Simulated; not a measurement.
## One crystal, many levels of theory: AlBO3 (R-3c)

Aim: the gap of AlBO3 (R-3c) at several levels of theory on one structure, with the time that each takes.

Method: density functionals, hybrids and G0W0, plane waves, PAW.

## 1. The structure

Symmetry: R-3c, No. 167, trigonal system. The conventional cell has a = 4.464 Å, b = 4.464 Å, c = 13.745 Å, α = 90.00°, β = 90.00°, γ = 120.00°. Nearest to Al lie 6 O at 1.92 Å. B has 3 O at 1.38 Å nearest. O has 1 B at 1.38 Å and 2 Al at 1.92 Å nearest. Farther neighbours and most contacts between anions are not listed.

The cell and positions come from the Crystallography Open Database and are kept as given unless a step says otherwise. The default PAW set here is soft_2. Its files were made with PBE.

## 2. LDA on the 6×6×6 mesh

This step: DFT, LDA, plane waves, PAW.

input.yaml reads:

```yaml
crystal:
  lattice:
    - [2.2319, 1.2885880658, 4.5816666667]
    - [-2.2319, 1.2885880658, 4.5816666667]
    - [0.0, -2.5771761316, 4.5816666667]
  atoms:
    - { symbol: Al, position: [0.0, 0.0, 0.0] }
    - { symbol: Al, position: [0.5, 0.5, 0.5] }
    - { symbol: B, position: [0.25, 0.25, 0.25] }
    - { symbol: B, position: [0.75, 0.75, 0.75] }
    - { symbol: O, position: [0.94098, 0.55902, 0.25] }
    - { symbol: O, position: [0.25, 0.94098, 0.55902] }
    - { symbol: O, position: [0.55902, 0.25, 0.94098] }
    - { symbol: O, position: [0.05902, 0.44098, 0.75] }
    - { symbol: O, position: [0.75, 0.05902, 0.44098] }
    - { symbol: O, position: [0.44098, 0.75, 0.05902] }
kpoints:
  mp_grid: { grid: [6, 6, 6] }
  band_path:
    path:
      - [0.0, 0.0, 0.0]
      - [0.5, 0.5, 0.5]
      - [0.7805994236, 0.2194005764, 0.5]
      - [0.5, -0.2194005764, 0.2194005764]
      - [0.5, 0.0, 0.0]
      - [0.3597002882, -0.3597002882, 0.0]
      - [0.6402997118, 0.0, 0.3597002882]
      - [0.5, 0.0, 0.5]
      - [0.25, 0.25, 0.25]
      - [0.15, 0.15, 0.15]
    npoints: 1
hamiltonian:
  xc: lda
scf:
  occupations: { method: fixed }
  n_extra_bands: 7
output:
  forces: true
  stress: true
  eigenvalues: true
```

The run is started by

```sh
dft run input.yaml --threads 3 --pin off --max-ram 64512MiB --backend cuda --events-out ev --progress --plain --runs-dir out --devices 1 --max-vram 24GiB  # rebuilt from the run's record
```

Numbers of over 12 decimals in the logs are rounded to 6 here.

What it wrote:

```text
scf.n_extra_bands = 7 over 24 filled bands (N_el = 48.0): the run solves 31 bands
GPUs: using 1 of 1 available (devices: 1).
Engine: dft, x86_64-unknown-linux-gnu
Pseudopotentials: kind: paw
Pseudopotential: Al, paw, valence charge 3, recommended cutoff 420 eV (normal), Al.paw
Pseudopotential: B, paw, valence charge 3, recommended cutoff 420 eV (normal), B.paw
Pseudopotential: O, paw, valence charge 6, recommended cutoff 420 eV (normal), O.paw
Functional definition: SPW92
  exchange = slater_x
  correlation = pw_c
device memory: the entry about to start is reckoned to put 1.6 GiB on a device that reports 62.1 GiB free (of which the cap on the GPU budget leaves the run 24.0 GiB)
GPU FFT provider: cuFFT
GPU libraries: cuBLAS 13.8.1, cuFFT 12.4.0, cuSOLVER 12.3.2
Crystal: 10 atoms, lattice volume = 79.061 Å³
Basis set: ecut = 420 eV, 1539 PW (Γ)
Bands: 31, of which v1, the nominal top of the filled ones, is band 24 counted from 1 (23 counted from 0)
Symmetry: 12 space group operations
Space group: R-3c (ITA 167), of the structure as read, at distance tolerance 4.3e-5 Å
k-points: 32 of 216
Non-local potential: Al, projectors of the file, l = 0: 2, l = 1: 2, l = 2: 1
Non-local potential: B, projectors of the file, l = 0: 2, l = 1: 2, l = 2: 1
Non-local potential: O, projectors of the file, l = 0: 2, l = 1: 2, l = 2: 1
PAW form: soft (Blöchl's): semilocal exchange-correlation on the pseudo side does not see the compensation charge
PAW frozen core: Al, regenerated for the run's functional, and the local potential with it (the file was generated under x = pbe(κ = 0.804, μ = 0.219515), c = pbe(β = 0.066725))
PAW frozen core: B, regenerated for the run's functional, and the local potential with it (the file was generated under x = pbe(κ = 0.804, μ = 0.219515), c = pbe(β = 0.066725))
PAW frozen core: O, regenerated for the run's functional, and the local potential with it (the file was generated under x = pbe(κ = 0.804, μ = 0.219515), c = pbe(β = 0.066725))
PAW one-centre angular grid: Al, 110 points (default); XC on 64 Gauss nodes
PAW one-centre angular grid: B, 110 points (default); XC on 64 Gauss nodes
PAW one-centre angular grid: O, 110 points (default); XC on 64 Gauss nodes
Initial density: superposition of atomic densities (neutral atoms: chi_scale 0, normalization atom), corrected by the library's trained network
Initial wavefunctions: pseudopotential atomic-orbital guess
GPU buffer pool allocated for 46656 grid points (all kernels)
GPU transforms: local potential and band sums: pruned to the plane-wave sphere, on 36×36×36
Functional: x = slater, c = lda
SCF iter   1: F=—  HF=-4670.296592 eV  |F-HF|=—  |Δ(HF+E_count)|=         —  Δρ=1.60e-2  dr2=1.69e-1  ethr=1.77e-3  ⟨swp⟩=5.1  Hψ=3926  notcnv=0  defer=158
preconditioner: auto → Resta (q_TF=auto, 2.511 Å⁻¹)  ε∞=4.1  [insulator: Δε(μ)=5.585 eV  Ē_g=16.563 eV  n_scr=20 (ndim 8)  ℏωp=28.9 eV  f_vac=0.000  ε∞_Penn≈4.1]
SCF iter   2: F=—  HF=-4670.246040 eV  |F-HF|=—  |Δ(HF+E_count)|=   5.06e-2  Δρ=3.91e-3  dr2=7.39e-3  ethr=3.51e-4  ⟨swp⟩=2.0  Hψ=1787  notcnv=0  defer=159
SCF iter   3: F=—  HF=-4670.244022 eV  |F-HF|=—  |Δ(HF+E_count)|=   2.02e-3  Δρ=1.88e-3  dr2=1.79e-3  ethr=1.54e-5  ⟨swp⟩=2.3  Hψ=1451  notcnv=0  defer=160
SCF iter   4: F=—  HF=-4670.243403 eV  |F-HF|=—  |Δ(HF+E_count)|=   6.19e-4  Δρ=1.85e-4  dr2=1.22e-5  ethr=3.73e-6  ⟨swp⟩=2.0  Hψ=1519  notcnv=0  defer=160
SCF iter   5: F=—  HF=-4670.243517 eV  |F-HF|=—  |Δ(HF+E_count)|=   1.15e-4  Δρ=2.48e-5  dr2=2.64e-7  ethr=2.55e-8  ⟨swp⟩=2.3  Hψ=1614  notcnv=0  defer=138
SCF iter   6: F=-4670.243517 eV  HF=-4670.243517 eV  |F-HF|=2.62e-9  |Δ(HF+E_count)|=   6.28e-8  Δρ=3.24e-6  dr2=5.26e-9  ethr=2.08e-10  ⟨swp⟩=13.4  Hψ=5794  notcnv=0
SCF 1 converged in 6 iterations: F = -4670.243517 eV  dr2 = 5.26e-9
[...]
device memory: the entry about to start is reckoned to put 1.5 GiB on a device that reports 61.3 GiB free (of which the cap on the GPU budget leaves the run 24.0 GiB)
NSCF: frozen V_eff on 10 k-points
SCF converged after 6 iterations
Free energy (F): -4670.243517 eV
Harris-Foulkes:  -4670.243517 eV  (|F-HF|=2.62e-9)
Internal energy: -4670.243517 eV  (E = F + TS)
E sigma→0 (E₀):  -4670.243517 eV
Fermi energy:    7.015789 eV
--- Per-component energies (eV) ---
  E_band       = -11.199003
  E_kinetic    = 1214.934407
  E_local      = -2071.951295  (includes V_loc(G=0)·N_el)
  E_nonlocal   = 344.654974
  E_hartree    = 721.021015
  E_xc         = -581.678495
  E_vxc        = -699.630240  (∫ρ·V_xc dr)
  E_paw        = -1919.907611  (= ΣΔE_a)
  E_vpaw       = -241.261817  (= ΣTr[D̂ρ^β])
  E_aug_tail   = 0.015660  (compensation charges beyond the density's cutoff)
  E_ewald      = -2378.116803
  E_core_change = 0.784631  (= ΣΔE_core)
  E_smearing   = -0.000000  (= −TS)
  E_closure    = 0.000000  (closes the sum)
  Σ components = -4670.243517   (vs F -4670.243517, Δ=0.00e0)
--- Forces (eV/Å), atoms counted from 1 ---
  atom   1  Al    -0.00000000    -0.00000000     0.00000000
  atom   2  Al     0.00000000    -0.00000000     0.00000000
  atom   3  B      0.00000000     0.00000000    -0.00000000
  atom   4  B     -0.00000000    -0.00000000     0.00000000
  atom   5  O      0.15328593     0.00000000     0.00000000
  atom   6  O     -0.07664297     0.13274951    -0.00000000
  atom   7  O     -0.07664297    -0.13274951    -0.00000000
  atom   8  O     -0.15328593     0.00000000    -0.00000000
  atom   9  O      0.07664297    -0.13274951     0.00000000
  atom  10  O      0.07664297     0.13274951     0.00000000
  max |Σ_I F_I| component: 2.78e-17 eV/Å
--- Stress (GPa, compression-positive) ---
       -5.842576      -0.000000      -0.000000
       -0.000000      -5.842576      -0.000000
       -0.000000       0.000000      -5.382256
  P = ⅓ Tr σ = -5.6891 GPa (-56.891 kbar)
--- Band table (eV; the first three rows and the last of 32) ---
  k-point 0: bands = [... 20 lower, 5.9042, 6.1383, 7.0158, 7.0158, 12.9762, 13.4589, 15.4081, 17.8960, ... 3 higher]
  k-point 1: bands = [... 20 lower, 5.8094, 6.2501, 6.6256, 6.9488, 13.0739, 14.0155, 15.0112, 17.6302, ... 3 higher]
  k-point 2: bands = [... 20 lower, 5.5807, 6.0047, 6.5310, 6.8195, 13.3735, 14.2948, 15.1584, 17.1701, ... 3 higher]
  k-point 31: bands = [... 20 lower, 6.3521, 6.3521, 6.3521, 6.3521, 13.2966, 13.2966, 16.1483, 16.1483, ... 3 higher]
```

Run time: 11 s. Hardware: 1 × NVIDIA H100 80GB HBM3 (shared by 3 runs) with 3 threads of AMD EPYC 7R13 (Zen 3), shared host; peak memory 0.97 GiB.

Numbers from this step:

```
pressure             : -5.689 GPa
gap                  : 5.722 eV
valence top at       : Γ
conduction bottom at : k = (0.250, 0.250, 0.250)
least direct gap     : 5.853 eV
```

Over mesh and listed points the gap is 5.722 eV, from k = Γ to k = (0.250, 0.250, 0.250). The least direct gap found is 5.853 eV, at k = (0.167, 0.167, 0.167). On the 6×6×6 mesh alone the same run gives 5.762 eV, so that mesh misses an edge of LDA: 5.762 − 5.722 = +0.040 eV. The pressure in this cell is -6 GPa; the cell is kept.

## 3. PBE on the 6×6×6 mesh

Levels along a band path and on the mesh show where this functional puts the band edges.

This step: DFT, PBE, plane waves, PAW.

Edit input.yaml of step 2 so:

```diff
@@ -20,17 +20,10 @@
     path:
-      - [0.0, 0.0, 0.0]
-      - [0.5, 0.5, 0.5]
-      - [0.7805994236, 0.2194005764, 0.5]
-      - [0.5, -0.2194005764, 0.2194005764]
-      - [0.5, 0.0, 0.0]
-      - [0.3597002882, -0.3597002882, 0.0]
-      - [0.6402997118, 0.0, 0.3597002882]
-      - [0.5, 0.0, 0.5]
-      - [0.25, 0.25, 0.25]
-      - [0.15, 0.15, 0.15]
-    npoints: 1
+      - [[0.0, 0.0, 0.0], [0.5, 0.5, 0.5], [0.7805994235733, 0.2194005764267, 0.5]]
+      - [[0.5000000000005, -0.2194005764275, 0.2194005764269], [0.5000000000001, -4.895573042895e-13, 3.496143786664e-13], [0.0, 0.0, 0.0], [0.359700288214, -0.359700288214, 0.0]]
+      - [[0.6402997117869, -3.753746510443e-13, 0.3597002882135], [0.5000000000005, -1.398722466302e-13, 0.4999999999997], [0.0, 0.0, 0.0]]
+    npoints: 10
 hamiltonian:
-  xc: lda
+  xc: pbe
 scf:
-  occupations: { method: fixed }
+  occupations: { method: fermi_dirac, width: 0.02 }
   n_extra_bands: 7
@@ -40 +33,5 @@
   eigenvalues: true
+  write_density: true
+  write_potential: true
+  elf: true
+  volumetric_format: npy
```

What it wrote:

```text
[...]
GPUs: using 1 of 1 available (devices: 1).
[...]
GPU FFT provider: cuFFT
GPU libraries: cuBLAS 13.8.1, cuFFT 12.4.0, cuSOLVER 12.3.2
Crystal: 10 atoms, lattice volume = 79.061 Å³
Basis set: ecut = 420 eV, 1539 PW (Γ), exchange–correlation on 72×72×72 points (8 copies of the dense FFT grid, shifted against one another)
Bands: 31, of which v1, the nominal top of the filled ones, is band 24 counted from 1 (23 counted from 0)
Symmetry: 12 space group operations
[...]
k-points: 32 of 216
[...]
GPU buffer pool allocated for 46656 grid points (all kernels)
[...]
SCF iter   1: F=—  HF=-4803.394743 eV  |F-HF|=—  |Δ(HF+E_count)|=         —  Δρ=1.58e-3  dr2=7.15e-4  ethr=1.77e-3  ⟨swp⟩=9.0  Hψ=5428  notcnv=0
[...]
atom   5  O     -0.03344456     0.00000000     0.00000000
  atom   6  O      0.01672228    -0.02896383    -0.00000000
  atom   7  O      0.01672228     0.02896383    -0.00000000
  atom   8  O      0.03344456    -0.00000000    -0.00000000
  atom   9  O     -0.01672228     0.02896383     0.00000000
  atom  10  O     -0.01672228    -0.02896383     0.00000000
  max |Σ_I F_I| component: 3.47e-18 eV/Å
--- Stress (GPa, compression-positive) ---
        7.348792      -0.000000       0.000000
       -0.000000       7.348792      -0.000000
        0.000000      -0.000000       5.901667
  P = ⅓ Tr σ = 6.8664 GPa (68.664 kbar)
--- Band table (eV; the first three rows and the last of 32) ---
  k-point 0: bands = [... 20 lower, 6.2580, 6.4878, 7.3484, 7.3484, 13.5255, 13.8639, 15.9306, 18.4098, ... 3 higher]
  k-point 1: bands = [... 20 lower, 6.1649, 6.5966, 6.9636, 7.2833, 13.6212, 14.4362, 15.5387, 18.2198, ... 3 higher]
  k-point 2: bands = [... 20 lower, 5.9417, 6.3544, 6.8733, 7.1573, 13.9209, 14.8285, 15.6133, 17.7322, ... 3 higher]
  k-point 31: bands = [... 20 lower, 6.7007, 6.7007, 6.7007, 6.7007, 13.8603, 13.8603, 16.5906, 16.5906, ... 3 higher]
[key lines of the parts left out:]
SCF converged after 6 iterations
Free energy (F): -4803.398149 eV
Fermi energy:    10.334161 eV
```

It took 4.7 s on 1 × NVIDIA H100 80GB HBM3 (shared by 3 runs) with 3 threads; peak memory 1 GiB; 3 s of CPU time.

This step gave:

```
pressure             : 6.866 GPa
filled bands         : 24
gap                  : 5.941 eV
valence top at       : Γ
conduction bottom at : k = (0.250, 0.250, 0.250)
least direct gap     : 6.059 eV
```

Over mesh and path the gap is 5.941 eV, from k = Γ to k = (0.250, 0.250, 0.250). The least direct gap found is 6.059 eV, at k = (0.150, 0.150, 0.150). On the 6×6×6 mesh alone the same run gives 5.971 eV, so that mesh misses an edge of PBE: 5.971 − 5.941 = +0.030 eV. The pressure in this cell is 7 GPa; the cell is kept. PBE against LDA: 5.941 − 5.722 = +0.219 eV, with the same mesh, files and cutoff, and both edges at the same k points.

## 4. r2SCAN on the 6×6×6 mesh

r2SCAN is a meta-GGA: it depends on the kinetic-energy density as well as on the density and its gradient.

This step: DFT, r2SCAN, plane waves, PAW.

input.yaml reads:

```yaml
crystal:
  lattice:
    - [2.2319, 1.2885880658, 4.5816666667]
    - [-2.2319, 1.2885880658, 4.5816666667]
    - [0.0, -2.5771761316, 4.5816666667]
  atoms:
    - { symbol: Al, position: [0.0, 0.0, 0.0] }
    - { symbol: Al, position: [0.5, 0.5, 0.5] }
    - { symbol: B, position: [0.25, 0.25, 0.25] }
    - { symbol: B, position: [0.75, 0.75, 0.75] }
    - { symbol: O, position: [0.94098, 0.55902, 0.25] }
    - { symbol: O, position: [0.25, 0.94098, 0.55902] }
    - { symbol: O, position: [0.55902, 0.25, 0.94098] }
    - { symbol: O, position: [0.05902, 0.44098, 0.75] }
    - { symbol: O, position: [0.75, 0.05902, 0.44098] }
    - { symbol: O, position: [0.44098, 0.75, 0.05902] }
kpoints:
  mp_grid: { grid: [6, 6, 6] }
  band_path:
    path:
      - [0.0, 0.0, 0.0]
      - [0.5, 0.5, 0.5]
      - [0.7805994236, 0.2194005764, 0.5]
      - [0.5, -0.2194005764, 0.2194005764]
      - [0.5, 0.0, 0.0]
      - [0.3597002882, -0.3597002882, 0.0]
      - [0.6402997118, 0.0, 0.3597002882]
      - [0.5, 0.0, 0.5]
      - [0.25, 0.25, 0.25]
      - [0.15, 0.15, 0.15]
    npoints: 1
hamiltonian:
  xc: r2scan
scf:
  occupations: { method: fixed }
  n_extra_bands: 7
output:
  forces: true
  stress: true
  eigenvalues: true
```

What it wrote:

```text
[...]
GPUs: using 1 of 1 available (devices: 1).
[...]
GPU FFT provider: cuFFT
GPU libraries: cuBLAS 13.8.1, cuFFT 12.4.0, cuSOLVER 12.3.2
Crystal: 10 atoms, lattice volume = 79.061 Å³
Basis set: ecut = 500 eV, 1997 PW (Γ), exchange–correlation on 160×160×160 points (64 copies of the dense FFT grid, shifted against one another)
[...]
k-point 0: bands = [... 20 lower, 5.8205, 6.0804, 6.9211, 6.9211, 13.9509, 14.3327, 16.5157, 19.0202, ... 3 higher]
  k-point 1: bands = [... 20 lower, 5.7263, 6.1824, 6.5346, 6.8565, 14.0529, 14.9145, 16.0965, 18.8361, ... 3 higher]
  k-point 2: bands = [... 20 lower, 5.5030, 5.9136, 6.4525, 6.7326, 14.3666, 15.3427, 16.1478, 18.3128, ... 3 higher]
  k-point 31: bands = [... 20 lower, 6.2698, 6.2698, 6.2698, 6.2698, 14.3665, 14.3665, 17.1407, 17.1407, ... 3 higher]
[key lines of the parts left out:]
SCF converged after 6 iterations
Free energy (F): -4819.392408 eV
Fermi energy:    6.921118 eV
P = ⅓ Tr σ = -0.1171 GPa (-1.171 kbar)
```

Wall time 7.4 s (1 × NVIDIA H100 80GB HBM3 (shared by 3 runs) with 3 threads); peak memory 1.1 GiB.

Numbers from this step:

```
pressure             : -0.1171 GPa
gap                  : 6.840 eV
valence top at       : Γ
conduction bottom at : k = (0.250, 0.250, 0.250)
least direct gap     : 6.942 eV
```

Over mesh and listed points the gap is 6.840 eV, from k = Γ to k = (0.250, 0.250, 0.250). The least direct gap found is 6.942 eV, at k = (0.150, 0.150, 0.150). On the 6×6×6 mesh alone the same run gives 6.857 eV, so that mesh misses an edge of r2SCAN: 6.857 − 6.840 = +0.017 eV. r2SCAN against PBE: 6.840 − 5.941 = +0.899 eV. The runs also differ in plane-wave cutoff (420 eV and 500 eV), so how much of this comes from the functional alone is not known.

## 5. HSE06 on the 4×4×4 mesh

HSE06 mixes in a quarter of exact exchange at short range.

This step: DFT, HSE06, plane waves, PAW.

Edit input.yaml of step 4 so:

```diff
@@ -17,3 +17,3 @@
 kpoints:
-  mp_grid: { grid: [6, 6, 6] }
+  mp_grid: { grid: [4, 4, 4] }
   band_path:
@@ -32,3 +32,3 @@
 hamiltonian:
-  xc: r2scan
+  xc: hse06
 scf:
@@ -40 +40,5 @@
   eigenvalues: true
+  write_density: true
+  write_potential: true
+  elf: true
+  volumetric_format: npy
```

What it wrote:

```text
[...]
--- Band table (eV; the first three rows and the last of 13) ---
  k-point 0: bands = [... 20 lower, 4.8717, 5.1203, 5.9985, 5.9985, 14.1672, 14.4827, 16.8094, 19.1483, ... 3 higher]
  k-point 1: bands = [... 20 lower, 4.6602, 5.1851, 5.4247, 5.8567, 14.4125, 15.6604, 15.9562, 18.6204, ... 3 higher]
  k-point 2: bands = [... 20 lower, 4.5403, 4.5403, 5.6790, 5.6790, 14.9604, 14.9604, 17.7366, 17.7366, ... 3 higher]
  k-point 12: bands = [... 20 lower, 5.3283, 5.3283, 5.3283, 5.3283, 14.5444, 14.5444, 17.3900, 17.3900, ... 3 higher]
[key lines of the parts left out:]
Free energy (F): -4804.072283 eV
Fermi energy:    5.998465 eV
P = ⅓ Tr σ = -1.2551 GPa (-12.551 kbar)
```

Run time: 23 s. Hardware: 1 × NVIDIA H100 80GB HBM3 (shared by 3 runs) with 3 threads; peak memory 1.9 GiB; 43 s of CPU time.

This step gave:

```
gap                     : 7.930 eV
valence top at          : Γ
conduction bottom at    : k = (0.250, 0.250, 0.250)
least direct gap        : 8.046 eV
exact-exchange fraction : 0.25
```

Over mesh and listed points the gap is 7.930 eV, from k = Γ to k = (0.250, 0.250, 0.250). The least direct gap found is 8.046 eV, at k = (0.150, 0.150, 0.150). HSE06 against PBE: 7.930 − 5.941 = +1.989 eV. The runs also differ in mesh (6×6×6 and 4×4×4), so how much of this comes from the functional alone is not known. The program's warnings for this run: stress exchange threshold loose; stress scf threshold loose.

## 6. PBE0 on the 4×4×4 mesh

PBE0 mixes in a quarter of exact exchange at all distances.

This step: DFT, PBE0, plane waves, PAW.

Edit input.yaml of step 5 so:

```diff
@@ -32,3 +32,3 @@
 hamiltonian:
-  xc: hse06
+  xc: pbe0
 scf:
```

What it wrote:

```text
[...]
GPUs: using 1 of 1 available (devices: 1).
[...]
GPU FFT provider: cuFFT
GPU libraries: cuBLAS 13.8.1, cuFFT 12.4.0, cuSOLVER 12.3.2
Crystal: 10 atoms, lattice volume = 79.061 Å³
Basis set: ecut = 420 eV, 1539 PW (Γ), exchange–correlation on 72×72×72 points (8 copies of the dense FFT grid, shifted against one another)
[...]
--- Band table (eV; the first three rows and the last of 13) ---
  k-point 0: bands = [... 20 lower, 4.4675, 4.7187, 5.5980, 5.5980, 14.5501, 14.8462, 17.2129, 19.5245, ... 3 higher]
  k-point 1: bands = [... 20 lower, 4.2542, 4.7799, 5.0215, 5.4543, 14.7958, 16.0332, 16.3502, 19.0014, ... 3 higher]
  k-point 2: bands = [... 20 lower, 4.1339, 4.1339, 5.2751, 5.2751, 15.3453, 15.3453, 18.1216, 18.1216, ... 3 higher]
  k-point 12: bands = [... 20 lower, 4.9248, 4.9248, 4.9248, 4.9248, 14.9271, 14.9271, 17.7723, 17.7723, ... 3 higher]
[key lines of the parts left out:]
Free energy (F): -4805.057341 eV
Fermi energy:    5.597992 eV
P = ⅓ Tr σ = -1.2909 GPa (-12.909 kbar)
```

Wall time 40 s (1 × NVIDIA H100 80GB HBM3 (shared by 3 runs) with 3 threads); peak memory 1.9 GiB; 63 s of CPU time.

Numbers from this step:

| Item | Value |
| --- | --- |
| gap | 8.709 eV |
| valence top at | Γ |
| conduction bottom at | k = (0.250, 0.250, 0.250) |
| least direct gap | 8.825 eV |
| exact-exchange fraction | 0.25 |

Over mesh and listed points the gap is 8.709 eV, from k = Γ to k = (0.250, 0.250, 0.250). The least direct gap found is 8.825 eV, at k = (0.150, 0.150, 0.150). PBE0 against HSE06: 8.709 − 7.930 = +0.779 eV, with the same mesh, files and cutoff, and both edges at the same k points. The program's warnings for this run: stress exchange threshold loose; stress scf threshold loose.

[end of part 1 of 2]

[Paths, hosts, dates, memory and timing lines, banners, echoed tables and standing remarks are left out of the program output.]

[Logs are printed without paths, hosts, clocks, repeated set-up lines and the standing remarks that a program may print on its own settings, such as how far it seeks lower states.]

[Runs of the session that timed out or met a known fault of the program may be left out.]

[Cells called generated may have been cut or substituted from an entry of the Crystallography Open Database or the Materials Project.]

[Hosts, paths, dates, database ids (printed as entryN), source tags and the programs' standing remarks are cut or masked in the printed files.]

[Where an RPA ε∞ is given, it is that of the G0W0 mesh and is not shown converged in it. Names of k-points follow the symmetry that the program found, which can be lower than the space group named. Band edges on a path are those of the sampled points; other points can move an edge, and change direct to indirect where valleys lie close.]

[Hybrid gaps are those of their k-mesh and are not shown converged in it.]
